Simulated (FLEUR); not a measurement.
# E(M) of TiAu, part 2 of 2

Wanted: E(M) for TiAu, with its minima.

FLEUR MaX-R8.1; PBE; all-electron FLAPW, Dirac cores, scalar-relativistic bands.

So far, magnetization (μB): step 2 (unconstrained state) 1.06; step 4 (with continued, fixed moment 1.035 μB a cell) 1.03.

## Step 5: Moment fixed at 1.242 μB

inp.xml reads:

```
<?xml version="1.0" encoding="UTF-8" standalone="no"?>
<fleurInput fleurInputVersion="0.39">
   <comment>
      TiAu
   </comment>
   <calculationSetup>
      <cutoffs Kmax="3.6" Gmax="10.8" GmaxXC="10.8" numbands="0"/>
      <scfLoop itmax="120" minDistance="0.00002" maxIterBroyd="15" imix="Anderson" alpha="0.05" precondParam="0.0" spinf="2.0" sdNocoIR="T"/>
      <coreElectrons ctail="T" frcor="F" kcrel="0" coretail_lmax="0"/>
      <xcFunctional name="pbe" relativisticCorrections="F"/>
      <magnetism jspins="2" fixed_moment="1.242"/>
      <soc l_soc="F" theta="0.0" phi="0.0" spav="F"/>
      <expertModes spex="0" secvar="F"/>
      <geometryOptimization l_f="F" forcealpha="1.0" forcemix="BFGS" epsdisp="0.00001" epsforce="0.00001"/>
      <ldaU l_linMix="F" mixParam="0.05" spinf="1.0"/>
   </calculationSetup>
   <cell>
      <bzIntegration valenceElectrons="29.0" mode="hist" fermiSmearingEnergy="0.00183747">
         <kPointListSelection listName="default-1"/>
         <xi:include xmlns:xi="http://www.w3.org/2001/XInclude" href="kpts.xml"> </xi:include>
      </bzIntegration>
      <xi:include xmlns:xi="http://www.w3.org/2001/XInclude" href="sym.xml"> </xi:include>
      <bulkLattice scale="1.0">
         <bravaisMatrix>
            <row-1>    6.1491688094483994     0.0000000000000000     0.0000000000000000</row-1>
            <row-2>    0.0000000000000000     6.1491688094483994     0.0000000000000000</row-2>
            <row-3>    0.0000000000000000     0.0000000000000000     6.1491688094483994</row-3>
         </bravaisMatrix>
      </bulkLattice>
   </cell>
   <atomSpecies>
      <species name="Titanium (1.001" element="Ti" atomicNumber="22">
         <mtSphere radius="2.6" gridPoints="859" logIncrement="0.014"/>
         <atomicCutoffs lmax="10" lnonsphr="8"/>
         <electronConfig flipSpins="F">
            <coreConfig>(1s1/2) (2s1/2) (2p1/2) (2p3/2)</coreConfig>
            <valenceConfig>(3s1/2) (3p1/2) (3p3/2) (4s1/2) (3d3/2) (3d5/2)</valenceConfig>
            <stateOccupation state="(3d3/2)" spinUp="0.4" spinDown="0.4"/>
            <stateOccupation state="(3d5/2)" spinUp="1.1005" spinDown="0.0995"/>
         </electronConfig>
         <energyParameters s="4" p="4" d="3" f="4"/>
         <lo type="SCLO" l="0" n="3" eDeriv="0"/>
         <lo type="SCLO" l="1" n="3" eDeriv="0"/>
      </species>
      <species name="Gold (Au)" element="Au" atomicNumber="79">
         <mtSphere radius="2.6" gridPoints="859" logIncrement="0.016"/>
         <atomicCutoffs lmax="10" lnonsphr="8"/>
         <electronConfig flipSpins="F">
            <coreConfig>(1s1/2) (2s1/2) (2p1/2) (2p3/2) (3s1/2) (3p1/2) (3p3/2) (4s1/2) (3d3/2) (3d5/2) (4p1/2) (4p3/2) (5s1/2) (4d3/2) (4d5/2) (4f5/2) (4f7/2)</coreConfig>
            <valenceConfig>(5p1/2) (5p3/2) (6s1/2) (5d3/2) (5d5/2)</valenceConfig>
            <stateOccupation state="(6s1/2)" spinUp="0.500000" spinDown="0.500000"/>
         </electronConfig>
         <energyParameters s="6" p="6" d="5" f="5"/>
         <lo type="SCLO" l="1" n="5" eDeriv="0"/>
      </species>
   </atomSpecies>
   <atomGroups>
      <atomGroup species="Titanium (1.001">
         <relPos label="                   1">1.000/2.000 1.000/2.000 1.000/2.000</relPos>
         <force calculate="T" relaxXYZ="TTT"/>
      </atomGroup>
      <atomGroup species="Gold (Au)">
         <relPos label="                   2">.0000000000 .0000000000 .0000000000</relPos>
         <force calculate="T" relaxXYZ="TTT"/>
      </atomGroup>
   </atomGroups>
   <output dos="F" band="F" slice="F">
      <bandDOS minEnergy="-.5*Htr" maxEnergy="0.5*Htr" sigma="0.015" storeEVData="T"/>
      <plotting iplot="0" polar="F">
         <plot TwoD="T" vec1="  1.0  0.0  0.0" vec2="  0.0  1.0  0.0" vec3="  0.0  0.0  1.0" zero="  0.0  0.0  0.0" file="plot"/>
      </plotting>
      <moessbauerParams electricFieldGradient="F" isomerShift="F" coreHyperfine="F" valenceHyperfine="F"/>
   </output>
</fleurInput>
```

On the command line:

```
OMP_NUM_THREADS=1 mpirun -n 4 fleur_MPI > fleur.log
```

What it wrote:

```text
[banner, memory and clock lines left out]
Welcome to FLEUR        (www.flapw.de)
      MaX-Release 8.1          (www.max-centre.eu)

 ========== k-point set info ==========
 Selected k-point list: default-1
 k-point list type: mesh
 10 x 10 x 10
 Number of k points: 56

 [... set-up left out ...]
 Iteration:     1   Distance:       1.53476444 me/bohr^3
 Iteration:     2   Distance:       1.45455688 me/bohr^3
 Iteration:     3   Distance:       0.53444831 me/bohr^3
 Iteration:     4   Distance:       0.13130800 me/bohr^3
 Iteration:     5   Distance:       0.12737762 me/bohr^3
[...]
<sumOfEigenvalues value="   -12211.2483700657">
               <coreElectrons value="-12195.2550718682"/>
               <valenceElectrons value="-15.9932981975"/>
            </sumOfEigenvalues>
         [... left out ...]
            <freeEnergy value="-19901.7629958026"/>
            <extrapolationTo0K value="-19901.7626756822"/>
         </totalEnergy>
         <densityConvergence units="me/bohr^3">
            <chargeDensity spin="1" distance="0.0000105681"/>
            <chargeDensity spin="2" distance="0.0000035719"/>
            <overallChargeDensity distance="0.0000136562"/>
            <spinDensity distance="0.0000078990"/>
         </densityConvergence>
      </iteration>
```

Run time: 11 s. Hardware: 4 MPI ranks of AMD EPYC 9R14 (Zen 4), shared host; peak memory 0.27 GiB.

Read from the output:

```yaml
magnetization: 1.242 μB
```

Its energy lies +3.8 meV a cell from the free run's.

## Step 6: Moment fixed at 0.828 μB

Edit inp.xml of step 5 so:

```diff
@@ -10,3 +10,3 @@
       <xcFunctional name="pbe" relativisticCorrections="F"/>
-      <magnetism jspins="2" fixed_moment="1.242"/>
+      <magnetism jspins="2" fixed_moment="0.828"/>
       <soc l_soc="F" theta="0.0" phi="0.0" spav="F"/>
```

What it wrote:

```text
[banner, memory and clock lines left out]
Welcome to FLEUR        (www.flapw.de)
      MaX-Release 8.1          (www.max-centre.eu)

 ========== k-point set info ==========
 Selected k-point list: default-1
 k-point list type: mesh
 10 x 10 x 10
 Number of k points: 56

 [... set-up left out ...]
 Iteration:     1   Distance:       1.89475599 me/bohr^3
 Iteration:     2   Distance:       1.80206803 me/bohr^3
 Iteration:     3   Distance:       0.54693195 me/bohr^3
 Iteration:     4   Distance:       0.19379708 me/bohr^3
 Iteration:     5   Distance:       0.17112667 me/bohr^3
[...]
<sumOfEigenvalues value="   -12211.3111138790">
               <coreElectrons value="-12195.2951065083"/>
               <valenceElectrons value="-16.0160073707"/>
            </sumOfEigenvalues>
         [... left out ...]
            <freeEnergy value="-19901.7630405788"/>
            <extrapolationTo0K value="-19901.7625730340"/>
         </totalEnergy>
         <densityConvergence units="me/bohr^3">
            <chargeDensity spin="1" distance="0.0000062399"/>
            <chargeDensity spin="2" distance="0.0000052926"/>
            <overallChargeDensity distance="0.0000037240"/>
            <spinDensity distance="0.0000109558"/>
         </densityConvergence>
      </iteration>
```

Elapsed: 13 s, on 4 MPI ranks; peak memory 0.26 GiB.

This step gave:

```
magnetization : 0.828 μB
```

Its energy lies +2.6 meV a cell from the free run's.

## Step 7: The curve

The other moments were run in the same way.

Table of energy over the lowest by total spin moment:

```
total spin moment (μB a cell)  energy over the lowest (meV a cell)
                        0.000                                 20.5
                        0.207                                 17.8
                        0.414                                 12.2
                        0.621                                 6.98
                        0.828                                 2.57
                        1.035                                    0
                        1.056                              0.00850
                        1.242                                 3.79
                        1.449                                 22.9
                        1.656                                 65.6
```

Table of moment, largest sphere moment by total spin moment:

```
total spin moment (μB a cell)  moment, largest sphere moment (μB)
                        0.000                                   0
                        0.207                               0.167
                        0.414                               0.328
                        0.621                               0.485
                        0.828                               0.638
                        1.035                               0.788
                        1.056                               0.803
                        1.242                               0.937
                        1.449                                1.08
                        1.656                                1.21
```

## Step 8: Results

```yaml
moment_of_the_free_run: 1.06 μB a cell
moment_of_the_lowest_point: 1.03 μB a cell
energy_of_the_spinless_run: 20.5 meV a cell over the lowest
```

**Reading.** The lowest point lies 20.5 meV a cell under the spinless run, in free energy at a smearing of 0.05 eV. The point at zero is the spinless run. Opposed orders, which also have no total moment, were not run.

[Logs and program files are shortened in this print: banners, set-up blocks, solver, clock and traceback lines can be left out without a mark of their own.]

[Logs are printed without paths, hosts, clocks, repeated set-up lines and the standing remarks that a program may print on its own settings, such as how far it seeks lower states.]

[Hosts, paths, dates, database ids (printed as entryN), source tags and the programs' standing remarks are cut or masked in the printed files.]

[Where a cell is said to come from a database of computed structures, the database is the Materials Project.]
